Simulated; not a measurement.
# The self-interstitial Al_i (8-fold void) in Al2O3 (R-3c) at charge +3

How does the lattice of Al2O3 (R-3c) respond to Al_i (8-fold void) at charge +3, and which states lie at the filling edge? The model is a cell of 80 host atoms with 1 Al put in.

Program: an electronic-structure code. Level of theory: plane-wave PAW DFT, PBEsol; relaxation and single points of a defect supercell at fixed charge in a uniform background. Results are calculated unless marked as measured.

### 1. The structure

The cell holds 81 atoms: 33 Al and 48 O. Cell: a = 10.278 Å, b = 10.278 Å, c = 10.278 Å, α = 55.3°, β = 55.3°, γ = 55.3°. It derives from Al2O3 (space group R-3c). Nearest the centre at fractional (0.495, 0.496, 0.009): Al81 at 0.00 Å, Al63 at 1.93 Å, Al12 at 1.93 Å, O47 at 1.93 Å, O10 at 1.93 Å, O59 at 1.98 Å, O28 at 1.98 Å, O75 at 2.04 Å. The cell carries charge +3.

Coordinates:

```xyz
81
Lattice="4.7733 2.7559 8.6752 -4.7733 2.7559 8.6752 0.0000 -5.5117 8.6752" Properties=species:S:1:pos:R:3 pbc="T T T"
Al    0.0000    0.0000    8.4317
Al    0.0000    0.0000   11.0876
Al    0.0000    0.0000    1.9253
Al    0.0000    0.0000    4.5811
O     0.9268   -1.3779    5.4220
O     1.6567    0.1137    7.5908
O    -1.6567   -0.1137    5.4220
O     0.7299    1.4916    5.4220
O    -0.7299   -1.4916    7.5908
O    -0.9268    1.3779    7.5908
Al    0.0000   -2.7559   12.7694
Al    0.0000   -2.7559   15.4252
Al    0.0000   -2.7559    6.2629
Al    0.0000   -2.7559    8.9188
O     0.9268   -4.1338    9.7597
O     1.6567   -2.6422   11.9285
O    -1.6567   -2.8696    9.7597
O     0.7299   -1.2642    9.7597
O    -0.7299   -4.2475   11.9285
O    -0.9268   -1.3779   11.9285
Al   -2.3867    1.3779   12.7694
Al   -2.3867    1.3779   15.4252
Al   -2.3867    1.3779    6.2629
Al   -2.3867    1.3779    8.9188
O    -1.4598    0.0000    9.7597
O    -0.7299    1.4916   11.9285
O    -4.0434    1.2642    9.7597
O    -1.6567    2.8696    9.7597
O    -3.1166   -0.1137   11.9285
O    -3.3135    2.7559   11.9285
Al   -2.3867   -1.3779   17.1070
Al   -2.3867   -1.3779   19.7628
Al   -2.3867   -1.3779   10.6005
Al   -2.3867   -1.3779   13.2564
O    -1.4598   -2.7559   14.0973
O    -0.7299   -1.2642   16.2661
O    -4.0434   -1.4916   14.0973
O    -1.6567    0.1137   14.0973
O    -3.1166   -2.8696   16.2661
O    -3.3135    0.0000   16.2661
Al    2.3867    1.3779   12.7694
Al    2.3867    1.3779   15.4252
Al    2.3867    1.3779    6.2629
Al    2.3867    1.3779    8.9188
O     3.3135    0.0000    9.7597
O     4.0434    1.4916   11.9285
O     0.7299    1.2642    9.7597
O     3.1166    2.8696    9.7597
O     1.6567   -0.1137   11.9285
O     1.4598    2.7559   11.9285
Al    2.3867   -1.3779   17.1070
Al    2.3867   -1.3779   19.7628
Al    2.3867   -1.3779   10.6005
Al    2.3867   -1.3779   13.2564
O     3.3135   -2.7559   14.0973
O     4.0434   -1.2642   16.2661
O     0.7299   -1.4916   14.0973
O     3.1166    0.1137   14.0973
O     1.6567   -2.8696   16.2661
O     1.4598    0.0000   16.2661
Al    0.0000    2.7559   17.1070
Al    0.0000    2.7559   19.7628
Al    0.0000    2.7559   10.6005
Al    0.0000    2.7559   13.2564
O     0.9268    1.3779   14.0973
O     1.6567    2.8696   16.2661
O    -1.6567    2.6422   14.0973
O     0.7299    4.2475   14.0973
O    -0.7299    1.2642   16.2661
O    -0.9268    4.1338   16.2661
Al    0.0000    0.0000   21.4446
Al    0.0000    0.0000   24.1004
Al    0.0000    0.0000   14.9382
Al    0.0000    0.0000   17.5940
O     0.9268   -1.3779   18.4349
O     1.6567    0.1137   20.6037
O    -1.6567   -0.1137   18.4349
O     0.7299    1.4916   18.4349
O    -0.7299   -1.4916   20.6037
O    -0.9268    1.3779   20.6037
Al   -0.0052    2.6795    8.6753
```

Screening for the image-charge correction: ε∞ = (3.29, 3.29, 3.26), ε0 = (9.66, 9.66, 11.75), from a response run on this crystal (DFPT, PBEsol) at that run's own cell.

The cell's shortest repeat is 9.5 Å.

### 2. Relaxation, PBEsol

Each atom starts 0.05 Å or so off its site in a random direction. Forces are taken at one point at (¼, ¼, ¼). The cell holds 3 electrons fewer than the neutral one, with a uniform background that keeps it neutral on the whole.

The input, qp3.relax/input.yaml:

```yaml
crystal:
  lattice:
    - [2.38665266, 1.37793456, 4.33762254]
    - [-2.38665266, 1.37793456, 4.33762254]
    - [0.0, -2.75586912, 4.33762254]
  atoms:
    - { symbol: Al, position: [0.6479532, 0.6479532, 0.6479532] }
    - { symbol: Al, position: [0.8520468, 0.8520468, 0.8520468] }
    - { symbol: Al, position: [0.1479532, 0.1479532, 0.1479532] }
    - { symbol: Al, position: [0.3520468, 0.3520468, 0.3520468] }
    - { symbol: O, position: [0.44416831, 0.05583169, 0.75] }
    - { symbol: O, position: [0.94416831, 0.25, 0.55583169] }
    - { symbol: O, position: [0.05583169, 0.75, 0.44416831] }
    - { symbol: O, position: [0.75, 0.44416831, 0.05583169] }
    - { symbol: O, position: [0.25, 0.55583169, 0.94416831] }
    - { symbol: O, position: [0.55583169, 0.94416831, 0.25] }
  supercell: [2, 2, 2]
  defects:
    - { interstitial: { symbol: Al, position: [0.494839, 0.495925, 0.009237] } }
total_charge: 3
basis:
  ecutwfc: 420
  xc_grid: 2
hamiltonian:
  xc: pbesol
  pseudopotentials: { kind: paw, paw: { folder: soft_1 }, xc_functional: pbe }
kpoints:
  mp_grid: { grid: [1, 1, 1], shift: [0.25, 0.25, 0.25] }
scf:
  occupations: { method: fixed }
  max_iter: 100
output:
  forces: true
  charged_corrections: { epsilon: [3.29, 3.29, 3.26], static_epsilon: [9.66, 9.66, 11.75] }
relax:
  f_tol: 0.02
  max_steps: 80
  random_displacement: { amplitude: 0.05, seed: 5296 }
checkpoint:
  write: "../qp3.relax.run"
  compress: false
  write_wavefunctions: true
  write_every: 100000
```

Run with:

```sh
dft run input.yaml --threads 4 --pin off --max-ram 7536MiB --backend cpu --events-out ev --progress --plain --runs-dir out
```

Numbers of over 12 decimals in the logs are rounded to 6 here.

Log:

```text
[... repeated set-up lines and file paths are left out, and long positions are rounded to six places ...]
Engine: dft, aarch64-unknown-linux-gnu
Pseudopotentials: kind: paw
Pseudopotential: Al, paw, valence charge 3, recommended cutoff 420 eV (normal), soft_1/Al.paw
Pseudopotential: O, paw, valence charge 6, recommended cutoff 420 eV (normal), soft_1/O.paw
Functional definition: PBEsol
  exchange = pbesol_x
  correlation = pbesol_c
Crystal: 81 atoms, lattice volume = 684.717 Å³
Basis set: ecut = 420 eV, 13355 PW (Γ), exchange–correlation on 144×144×144 points (8 copies of the dense FFT grid, shifted against one another)
Bands: 273, of which v1, the nominal top of the filled ones, is band 192 counted from 1 (191 counted from 0)
Symmetry: 1 space group operations
k-points: 1
Non-local potential: Al, projectors of the file, l = 0: 2, l = 1: 2, l = 2: 1
Non-local potential: O, projectors of the file, l = 0: 2, l = 1: 2, l = 2: 1
PAW form: soft (Blöchl's): semilocal exchange-correlation on the pseudo side does not see the compensation charge
PAW frozen core: Al, regenerated for the run's functional, and the local potential with it (the file was generated under x = pbe(κ = 0.804, μ = 0.219515), c = pbe(β = 0.066725))
PAW frozen core: O, regenerated for the run's functional, and the local potential with it (the file was generated under x = pbe(κ = 0.804, μ = 0.219515), c = pbe(β = 0.066725))
PAW one-centre angular grid: Al, 110 points (default); XC on 64 Gauss nodes
PAW one-centre angular grid: O, 110 points (default); XC on 64 Gauss nodes
Initial density: superposition of atomic densities (chi_scale 0.1, normalization cell, long waves kept (reshape's long-wave potential 0.23 eV rms))
Initial wavefunctions: pseudopotential atomic-orbital guess
Functional: x = pbesol(κ = 0.804, μ = 0.123457), c = pbesol(β = 0.046)
SCF iter   1: F=—  HF=-44408.980574 eV  |F-HF|=—  |Δ(HF+E_count)|=         —  Δρ=1.33e-1  dr2=1.16e2  ethr=3.10e-3  ⟨swp⟩=4.0  Hψ=840  notcnv=0  defer=79
preconditioner: auto → Resta (q_TF=auto, 2.478 Å⁻¹)  ε∞=3.3  [insulator: Δε(μ)=4.911 eV  Ē_g=18.322 eV  n_scr=174 (ndim 8)  ℏωp=27.8 eV  f_vac=0.000  ε∞_Penn≈3.3]
SCF iter   2: F=—  HF=-44376.770084 eV  |F-HF|=—  |Δ(HF+E_count)|=    3.22e1  Δρ=4.42e-2  dr2=6.83e0  ethr=3.10e-3  ⟨swp⟩=4.0  Hψ=596  notcnv=0  defer=79
SCF iter   3: F=—  HF=-44375.179187 eV  |F-HF|=—  |Δ(HF+E_count)|=    1.59e0  Δρ=2.24e-2  dr2=1.99e0  ethr=1.78e-3  ⟨swp⟩=1.0  Hψ=281  notcnv=0  defer=79
SCF iter   4: F=—  HF=-44374.769276 eV  |F-HF|=—  |Δ(HF+E_count)|=   4.10e-1  Δρ=2.01e-3  dr2=1.72e-2  ethr=5.17e-4  ⟨swp⟩=3.0  Hψ=384  notcnv=0  defer=79
SCF iter   5: F=—  HF=-44374.773886 eV  |F-HF|=—  |Δ(HF+E_count)|=   4.61e-3  Δρ=1.22e-3  dr2=7.10e-3  ethr=4.49e-6  ⟨swp⟩=2.0  Hψ=475  notcnv=0  defer=79
SCF iter   6: F=—  HF=-44374.773821 eV  |F-HF|=—  |Δ(HF+E_count)|=   6.51e-5  Δρ=1.85e-4  dr2=2.36e-4  ethr=1.85e-6  ⟨swp⟩=3.0  Hψ=391  notcnv=0  defer=79
SCF iter   7: F=—  HF=-44374.773936 eV  |F-HF|=—  |Δ(HF+E_count)|=   1.15e-4  Δρ=9.72e-5  dr2=5.01e-5  ethr=6.14e-8  ⟨swp⟩=2.0  Hψ=384  notcnv=0  defer=79
SCF iter   8: F=-44374.773933 eV  HF=-44374.773936 eV  |F-HF|=2.64e-6  |Δ(HF+E_count)|=   8.14e-7  Δρ=3.50e-5  dr2=6.94e-6  ethr=2.60e-9  ⟨swp⟩=3.0  Hψ=875  notcnv=0
SCF 1 converged in 8 iterations: F = -44374.773933 eV  dr2 = 6.94e-6
  greatest PAW one-centre occupation: 0.865 electrons in one spin orbital (limit 2), on the O atom at site 9 (counted from 0), in its partial waves of l = 0
relax step   1: F+E_penalty+E_count = -44374.77393300 eV  Δ(F+E_penalty+E_count) = +0.000e0 eV  max|allowed force component| = 1.618e1 eV/Å  Δτ_max = 0.0000 Å  (8 SCF iters, dr2 threshold 1.00e-5 eV, accepted)
[... the SCF cycles and remarks between the steps are left out from here to the last step ...]
relax step   2: F+E_penalty+E_count = -44382.97974277 eV  Δ(F+E_penalty+E_count) = -8.206e0 eV  max|allowed force component| = 6.770e0 eV/Å  Δτ_max = 0.1967 Å  (6 SCF iters, dr2 threshold 1.00e-4 eV, accepted)
relax step   3: F+E_penalty+E_count = -44386.15925615 eV  Δ(F+E_penalty+E_count) = -3.180e0 eV  max|allowed force component| = 3.215e-1 eV/Å  Δτ_max = 0.1947 Å  (6 SCF iters, dr2 threshold 1.00e-4 eV, accepted)
relax step   4: F+E_penalty+E_count = -44386.17451868 eV  Δ(F+E_penalty+E_count) = -1.526e-2 eV  max|allowed force component| = 1.278e-2 eV/Å  Δτ_max = 0.0262 Å  (5 SCF iters, dr2 threshold 6.46e-6 eV, accepted)
iter 1 solved again at ethr=1.67e-10 eV; its pass at ethr=3.10e-3 eV (dr2=6.42e-7 eV) is discarded
SCF iter   1: F=—  HF=-44386.174514 eV  |F-HF|=—  |Δ(HF+E_count)|=         —  Δρ=1.12e-5  dr2=6.37e-7  ethr=1.67e-10  ⟨swp⟩=1.0  Hψ=622  notcnv=0  defer=79
SCF iter   2: F=—  HF=-44386.174519 eV  |F-HF|=—  |Δ(HF+E_count)|=   4.60e-6  Δρ=3.70e-6  dr2=1.06e-7  ethr=1.66e-10  ⟨swp⟩=2.0  Hψ=366  notcnv=0  defer=79
SCF iter   3: F=-44386.174519 eV  HF=-44386.174519 eV  |F-HF|=5.63e-9  |Δ(HF+E_count)|=   1.53e-8  Δρ=2.19e-6  dr2=3.84e-8  ethr=2.60e-11  ⟨swp⟩=3.0  Hψ=640  notcnv=0
SCF 5 converged in 3 iterations: F = -44386.174519 eV  dr2 = 3.84e-8
relax step   5: F+E_penalty+E_count = -44386.17451892 eV  Δ(F+E_penalty+E_count) = -2.431e-7 eV  max|allowed force component| = 1.274e-2 eV/Å  Δτ_max = 0.0000 Å  (3 SCF iters, accepted)
NSCF: frozen V_eff on 1 k-points
the band table was solved once a step of the walk had ended and its energy, with any forces and stress, was formed, with the checks that follow a solve (1430 applications of the Hamiltonian). They found nothing against the state; [...]
SCF converged after 3 iterations
Free energy (F): -44386.174519 eV
Harris-Foulkes:  -44386.174519 eV  (|F-HF|=5.63e-9)
Internal energy: -44386.174519 eV  (E = F + TS)
E sigma→0 (E₀):  -44386.174519 eV
Fermi energy:    7.667655 eV
--- Per-component energies (eV) ---
  E_band       = 506.327757
  E_kinetic    = 9089.634285
  E_local      = -15651.494791  (includes V_loc(G=0)·N_el)
  E_nonlocal   = 2831.560597
  E_hartree    = 5939.000976
  E_xc         = -4695.287809
  E_vxc        = -5415.009300  (∫ρ·V_xc dr)
  E_paw        = -22633.338682  (= ΣΔE_a)
  E_vpaw       = -2226.402539  (= ΣTr[D̂ρ^β])
  E_aug_tail   = 0.038014  (compensation charges beyond the density's cutoff)
  E_ewald      = -19268.612517
  E_core_change = 2.325409  (= ΣΔE_core)
  E_smearing   = -0.000000  (= −TS)
  E_closure    = 0.000000  (closes the sum)
  E_deformation_potential = 56.766760  (in the stress; not in F)
  Σ components = -44386.174519   (vs F -44386.174519, Δ=0.00e0)
--- Forces (eV/Å), atoms counted from 1 ---
  atom   1  Al     0.00030150     0.00086127     0.00014659
  atom   2  Al    -0.00075616    -0.00175049     0.00456677
  [... 7 atoms left out ...]
  atom  10  O      0.00761303     0.00600615     0.00154615
  [... 1 atom left out ...]
  atom  12  Al    -0.00353994     0.00187517     0.00809926
  [... 15 atoms left out ...]
  atom  28  O      0.01110650    -0.00230061    -0.00158420
  [... 7 atoms left out ...]
  atom  36  O      0.00340914    -0.01029494     0.00255932
  [... 10 atoms left out ...]
  atom  47  O     -0.00012637     0.00684501     0.00254431
  [... 11 atoms left out ...]
  atom  59  O     -0.00628377     0.00266218     0.00129194
  [... 3 atoms left out ...]
  atom  63  Al    -0.00147652     0.00491848    -0.00563855
  [... 11 atoms left out ...]
  atom  75  O     -0.00655566    -0.00583838    -0.00074498
  [... 5 atoms left out ...]
  atom  81  Al     0.00021764     0.00063816    -0.00402235
  max |Σ_I F_I| component: 4.75e-6 eV/Å
--- Charged-cell corrections in eV (Makov–Payne, q = +3.000 e, ε = [9.660, 9.660, 11.750]) ---
  F (periodic)     = -44386.174519  (uncorrected; the corrections below are reported, never added to it)
  E_corr1          = +2.059197  (monopole, q²α_M/2ε̄L, of the cell on which ε is isotropic)
  F Makov-Payne    = -44384.115322  (F + E_corr1; no measured alignment; for a localised charge, not one spread in a band: unchecked)
  no potential alignment in this run, which stands beside a crystal: run the host's input off dft write-host-input, and read the two finished runs by dft place-levels (neither reads a slab, a wire or a sheet, whose cell leaves a vacuum)
--- Band table (eV) ---
  k-point 0: bands = ["-11.6631", "-11.0151", "-10.6481", "-10.5280", [... 265 left out ...] "20.6908", "20.7683", "20.7685", "20.7983"]
--- Relaxed structure (5 steps of the walk, 5 accepted, 0 SCFs on fresh bases) ---
  F+E_penalty+E_count = -44386.17451892 eV   max|allowed force component| = 1.274e-2 eV/Å
  atoms:
    - { symbol: Al, position: [0.318022, 0.318119, 0.332407] }
    - { symbol: Al, position: [0.424045, 0.426928, 0.428539] }
    [... 7 atoms left out ...]
    - { symbol: O, position: [0.295702, 0.464448, 0.115248] }
    [... 1 atom left out ...]
    - { symbol: Al, position: [0.410557, 0.410761, 0.910743] }
    [... 15 atoms left out ...]
    - { symbol: O, position: [0.384141, 0.703799, 0.035327] }
    [... 7 atoms left out ...]
    - { symbol: O, position: [0.464105, 0.615348, 0.795944] }
    [... 10 atoms left out ...]
    - { symbol: O, position: [0.535028, 0.384489, 0.203682] }
    [... 11 atoms left out ...]
    - { symbol: O, position: [0.614980, 0.296071, 0.964350] }
    [... 3 atoms left out ...]
    - { symbol: Al, position: [0.588658, 0.588940, 0.088990] }
    [... 11 atoms left out ...]
    - { symbol: O, position: [0.703445, 0.535382, 0.884421] }
    [... 5 atoms left out ...]
    - { symbol: Al, position: [0.499561, 0.499957, -0.000185] }
```

The job ended after 43 s (4 threads of Arm Neoverse V1, shared host; peak memory 1.3 GiB; 2.7 min of CPU time).

Step by step:

```
step  energy less that of the first step (eV)  largest force component (eV/Å)
   1                                   0.0000                         16.1774
   2                                  -8.2058                          6.7702
   3                                 -11.3853                          0.3215
   4                                 -11.4006                          0.0128
   5                                 -11.4006                          0.0127
```

The atoms that moved most (Å, from the sites as typed, ahead of the random displacement, the mean shift of all atoms taken out):

```csv
atom,dx,dy,dz,length
Al12,0.000,-0.001,-0.393,0.393
Al63,0.000,-0.001,0.393,0.393
Al64,0.000,-0.001,0.195,0.195
Al11,0.000,-0.001,-0.195,0.195
O36,0.009,-0.148,0.009,0.149
O75,-0.123,-0.083,-0.009,0.149
O28,0.132,-0.066,-0.009,0.148
O59,-0.133,0.065,0.009,0.148
```

The largest force component ends at 0.0127 eV/Å, within the tolerance of 0.02 eV/Å. The energy fell by 11.40 eV, counted from the randomly displaced start.

Neighbours of Al81 at the end:

```
atom  distance (Å)
 O47         1.866
 O75         1.866
 O28         1.866
 O36         1.866
 O10         1.866
 O59         1.866
Al63         2.319
Al12         2.319
```

(Continued in part 2 of 2.)

[Logs are printed without paths, hosts, clocks, repeated set-up lines and the standing remarks that a program may print on its own settings, such as how far it seeks lower states.]

[Hosts, paths, dates, database ids (printed as entryN), source tags and the programs' standing remarks are cut or masked in the printed files.]

[A defect's name tells the site on which it was built; relaxed atoms can leave that site.]

[For some hosts the program warned that the k-mesh of the response run may be too coarse for force constants and the static dielectric constant; such warnings are not shown here.]
